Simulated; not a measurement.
# MgSc2S4 (Fd-3m): C_S, q = −2, part 2 of 2

Wanted: the geometry of C_S at charge −2 in MgSc2S4 (Fd-3m), and the states that it brings. We take a cell of 56 host atoms with 1 S taken out and 1 C put in.

Plane-wave PAW DFT, PBEsol; relaxation and single points of a defect supercell at fixed charge in a uniform background.

So far: Set-up; Relaxing the atoms, PBEsol.

## 3. Single point

Level of this step: plane-wave PAW DFT, PBEsol; single point of a charged defect supercell on the structure relaxed with PBEsol.

Defect states can disperse in a cell of this size, so the energy is taken again at a 2×2×2 shifted mesh, on the relaxed structure. This run also reports how far each state near the gap is spread.

The sampling is now a 2×2×2 shifted mesh.

File qm2.point/input.yaml:

```yaml
crystal:
  checkpoint: "../qm2.relax.run"
  host: checkpoint
total_charge: -2
basis:
  ecutwfc: 420
  xc_grid: 2
hamiltonian:
  xc: pbesol
kpoints:
  mp_grid: { grid: [2, 2, 2], shift: [0.5, 0.5, 0.5] }
scf:
  occupations: { method: fermi_dirac, width: 0.01 }
  max_iter: 60
output:
  forces: true
  eigenvalues: true
  charged_corrections:
    epsilon: 6.61
    static_epsilon: 15.67
    defect_position: [0.383083, 0.616917, 0.616917]
  eigenstates: { localisation: true }
  populations: true
checkpoint:
  read: "../qm2.relax.run"
  write: "../qm2.point.run"
  compress: false
  write_wavefunctions: false
  write_every: 100000
```

Launch:

```bash
$ dft run input.yaml --threads 4 --pin off --max-ram 7536MiB --backend cpu --events-out ev --progress --plain --runs-dir out
```

Numbers of over 12 decimals in the logs are rounded to 6 here.

The log of the run:

```text
[...]
crystal.checkpoint: the structure is that of <dir>, a `relax` run, at its step 8: its result, under pbesol at a charge of -2 e; 56 atoms read, 0 with a starting moment; crystal.structure_sha256 for this input is
[...]
Crystal: 56 atoms, lattice volume = 1184.527 Å³
Basis set: ecut = 420 eV, 23031 PW (Γ), exchange–correlation on 144×144×144 points (8 copies of the dense FFT grid, shifted against one another)
Bands: 280, of which v1, the nominal top of the filled ones, is band 224 counted from 1 (223 counted from 0)
Symmetry: 1 space group operations
[...]
k-points: 4 of 8 (time reversal used)
[...]
SCF iter   7: F=-76840.046558 eV  HF=-76840.046558 eV  |F-HF|=5.88e-9  |Δ(HF+E_count)|=   1.08e-7  Δρ=1.20e-6  dr2=3.08e-8  ethr=2.23e-11  ⟨swp⟩=4.8  Hψ=3815  notcnv=0
SCF 1 converged in 7 iterations: F = -76840.046558 eV  dr2 = 3.08e-8
[...]
SCF converged after 7 iterations
Free energy (F): -76840.046558 eV
[...]
Internal energy: -76840.046558 eV  (E = F + TS)
E sigma→0 (E₀):  -76840.046558 eV
Fermi energy:    6.979323 eV
[...]
--- Forces (eV/Å), atoms counted from 1 ---
  atom   1  Mg    -0.00087123    -0.00144584    -0.00609090
  atom   2  Mg    -0.00628118    -0.00518384    -0.00282977
  [... 3 atoms left out ...]
  atom   6  Mg    -0.00100670     0.00331695     0.00332425
  [... 5 atoms left out ...]
  atom  12  Sc    -0.01975600     0.00554079     0.00918278
  atom  13  Sc     0.00023294     0.00049009     0.01062244
  [... 4 atoms left out ...]
  atom  18  Sc    -0.00033110     0.00775885    -0.01060842
  [... 7 atoms left out ...]
  atom  26  C      0.01287784    -0.00790638    -0.00986190
  [... 13 atoms left out ...]
  atom  40  S      0.01190858    -0.00198526     0.00771808
  atom  41  S     -0.01256613    -0.00660460    -0.00361531
  [... 6 atoms left out ...]
  atom  48  S      0.00752023    -0.00309702    -0.00429994
  [... 3 atoms left out ...]
  atom  52  S     -0.00211221     0.00233117    -0.00027534
  [... 2 atoms left out ...]
  atom  55  S      0.00730767     0.00922309    -0.01327751
  [... 1 atom left out ...]
  max |Σ_I F_I| component: 1.36e-5 eV/Å
--- Charged-cell corrections in eV (Makov–Payne, q = -2.000 e, ε = 6.610 of the electrons, 15.670 with the ions) ---
[...]
E_corr1          = +1.168343  (monopole, q²α_M/2εL)
  F Makov-Payne    = n/a  (the rows are of the electrons' constant alone; dft place-levels tells what screens the charge)
[...]
--- Band table (eV) ---
[...]
[... further k-points left out ...]
--- Löwdin populations: 56 sites ---
  site symbol       q [e]
     0     Mg      8.5657
     1     Mg      8.5692
  [... 3 atoms left out ...]
     5     Mg      8.5738
  [... 5 atoms left out ...]
    11     Sc     10.2448
    12     Sc     10.2455
  [... 4 atoms left out ...]
    17     Sc     10.2456
  [... 7 atoms left out ...]
    25      C      5.1614
  [... 13 atoms left out ...]
    39      S      6.7292
    40      S      6.7287
  [... 6 atoms left out ...]
    47      S      6.7384
  [... 3 atoms left out ...]
    51      S      6.7380
  [... 2 atoms left out ...]
    54      S      6.7297
  [... 1 atom left out ...]
  spilling = 0.005157 (of n_electrons = 448.000000)
```

It took 53 s on 4 threads of Intel Xeon 6975P-C (Granite Rapids), shared host; peak memory 5.4 GiB.

Under PBEsol at a 2×2×2 shifted mesh the largest force component on this structure is 0.02 eV/Å.

States next to the filling edge at the first k-point, on the run's own zero (eigenstates.tsv). The participation number counts the atoms that a state is spread over, of 56; bands count from 0.

| spin | band | energy (eV) | occupation | participation | largest share on | share |
| --- | --- | --- | --- | --- | --- | --- |
| both | 218 | 5.404 | 2.00 | 33.9 | S30 | 0.05 |
| both | 219 | 5.595 | 2.00 | 28.8 | C26 | 0.10 |
| both | 220 | 5.644 | 2.00 | 36.6 | S31 | 0.05 |
| both | 221 | 5.871 | 2.00 | 8.6 | C26 | 0.31 |
| both | 222 | 6.177 | 2.00 | 3.5 | C26 | 0.51 |
| both | 223 | 6.258 | 2.00 | 4.0 | C26 | 0.47 |
| both | 224 | 7.692 | 0.00 | 32.0 | Sc11 | 0.06 |
| both | 225 | 7.818 | 0.00 | 20.8 | Sc16 | 0.09 |
| both | 226 | 7.834 | 0.00 | 25.3 | Sc24 | 0.07 |
| both | 227 | 7.994 | 0.00 | 26.5 | Sc23 | 0.08 |
| both | 228 | 8.029 | 0.00 | 25.7 | Sc22 | 0.07 |

Under PBEsol at the first k-point of a 2×2×2 shifted mesh, the highest filled state is spread over 4 of 56 atoms, and the lowest empty one, 1.43 eV above it, is spread over 32 of 56 atoms.

Löwdin populations of the atoms near the centre, and their excess over far atoms of the same element, which can also hold differences between inequivalent host sites (the log counts sites from 0):

| atom | distance from the centre (Å) | electrons | excess |
| --- | --- | --- | --- |
| C26 | 0.25 | 5.161 | - |
| Mg6 | 1.89 | 8.574 | 0.006 |
| Sc18 | 2.23 | 10.246 | 0.046 |
| Sc13 | 2.23 | 10.246 | 0.046 |
| Sc12 | 2.23 | 10.245 | 0.046 |
| S40 | 3.49 | 6.729 | 0.001 |
| S41 | 3.50 | 6.729 | 0.001 |
| S55 | 3.50 | 6.730 | 0.002 |

From the caveats of place-levels on the PBEsol run of this state at a 2×2×2 shifted mesh, each cut to its opening words:

- charge −2: it parts from the run at its places by a charge that spreads by about 2.6 Å along one vector (1.8 Å or more is wide), by its potential at epsilon 6.61, taken [...]
- charge −2: its displacements don't fall off away from the defect: farther atoms stand 0.02 Å off the host's places

## 4. Results

```yaml
charge: −2
total_moment: none, the run has no spin polarisation
energy_gained_in_the_first_finished_relaxation_of_this_state_as_set_up: 3.48 eV, from the randomly displaced start
largest_displacement_from_the_ideal_sites: 0.55 Å
neighbours_of_c26: Sc 2.11, Sc 2.11, Sc 2.11, Mg 2.14, S 3.29, S 3.29, S 3.29 Å
move_of_c26_off_its_site: 0.26 Å
highest_filled_state_at_the_first_k_point: spread over 4 of 56 atoms
lowest_empty_state_at_the_first_k_point: 1.43 eV above it, spread over 32 of 56 atoms
```

**Reading.** At charge −2 the cell relaxes by 3.48 eV from its start (a figure that depends in part on that start) in its first finished relaxation; after the last one (PBEsol) atoms stand up to 0.55 Å from the ideal sites; at the first k-point the highest filled state is spread over 4 of 56 atoms and the lowest empty one lies 1.43 eV above it. place-levels (PBEsol) holds charge −2 at 0 μB, and puts (−1/−2) at 0.77 eV above the valence top, with a gap of 1.46 eV. The energy fell by 3.481 eV from the randomly displaced start; against the sites as typed, Mg6 ends farthest off, by 0.55 Å, once the mean shift is taken out. Against a neutral run at the same places, place-levels reads the difference in charge as wide (2.57 Å where it is widest against the cell, wide from 1.83 Å); the carrier so read can be that of either run. Keep in mind: PBEsol makes the gap too small and tends to spread out bound carriers.

[Logs are printed without paths, hosts, clocks, repeated set-up lines and the standing remarks that a program may print on its own settings, such as how far it seeks lower states.]

[Hosts, paths, dates, database ids (printed as entryN), source tags and the programs' standing remarks are cut or masked in the printed files.]

[A defect's name tells the site on which it was built; relaxed atoms can leave that site.]

[For some hosts the program warned that the k-mesh of the response run may be too coarse for force constants and the static dielectric constant; such warnings are not shown here.]
